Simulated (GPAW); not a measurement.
Planning a run of GPAW 26.7.0 on AgCl (Chlorargyrite). The input:

```python
import json
import numpy as np
from gpaw.mpi import world
from gpaw.response.g0w0 import G0W0

gw = G0W0('full.gpw',
    filename='gw',
    kpts=[0, 15],
    bands=(10, 14),
    ecut=105,
    nbands=99,
    integrate_gamma='WS',
    ppa=True,
    xc='rALDA',
    fxc_mode='GWG')
gw.calculate()
res = {mode: {k: v for k, v in r.items() if k != 'sigma_eskwn'}
       for mode, r in gw.all_results.items()}

if world.rank == 0:
    with open('result.json', 'w') as f:
        json.dump(res, f, default=lambda x: x.tolist())
```

The database entry behind the starting cell differs from later determinations by our own check (an axis about 1.4 % short against later determinations), so it need not match the best structure at ambient conditions.

```sh
mpirun -n 4 gpaw python run.py
```

The stored states that it reads are on a 6×6×6 mesh. It takes space group Fm-3m (No. 225, cubic). Conventional cell: a = 5.470 Å, b = 5.470 Å, c = 5.470 Å, α = 90.00°, β = 90.00°, γ = 90.00°. Nearest to Ag lie 6 Cl at 2.74 Å. Cl has 6 Ag at 2.74 Å nearest. Farther neighbours and most contacts between anions are not listed.

**Question.** How long will it take on 4 MPI ranks of Intel Xeon 6975P-C (Granite Rapids), shared host, and how much memory?

It took 2.3 min; on shared hardware allow 70 s to 4.6 min. Peak host memory was 1.8 GiB.

The screening grows as filled bands × empty bands × pairs of k points, times the square of the screening basis for the matrix.

[Paths, hosts, dates, memory and timing lines, banners, echoed tables and standing remarks are left out of the program output.]

[Logs are printed without paths, hosts, clocks, repeated set-up lines and the standing remarks that a program may print on its own settings, such as how far it seeks lower states.]

[Runs of the session that timed out or met a known fault of the program may be left out.]

[Hosts, paths, dates, database ids (printed as entryN), source tags and the programs' standing remarks are cut or masked in the printed files.]
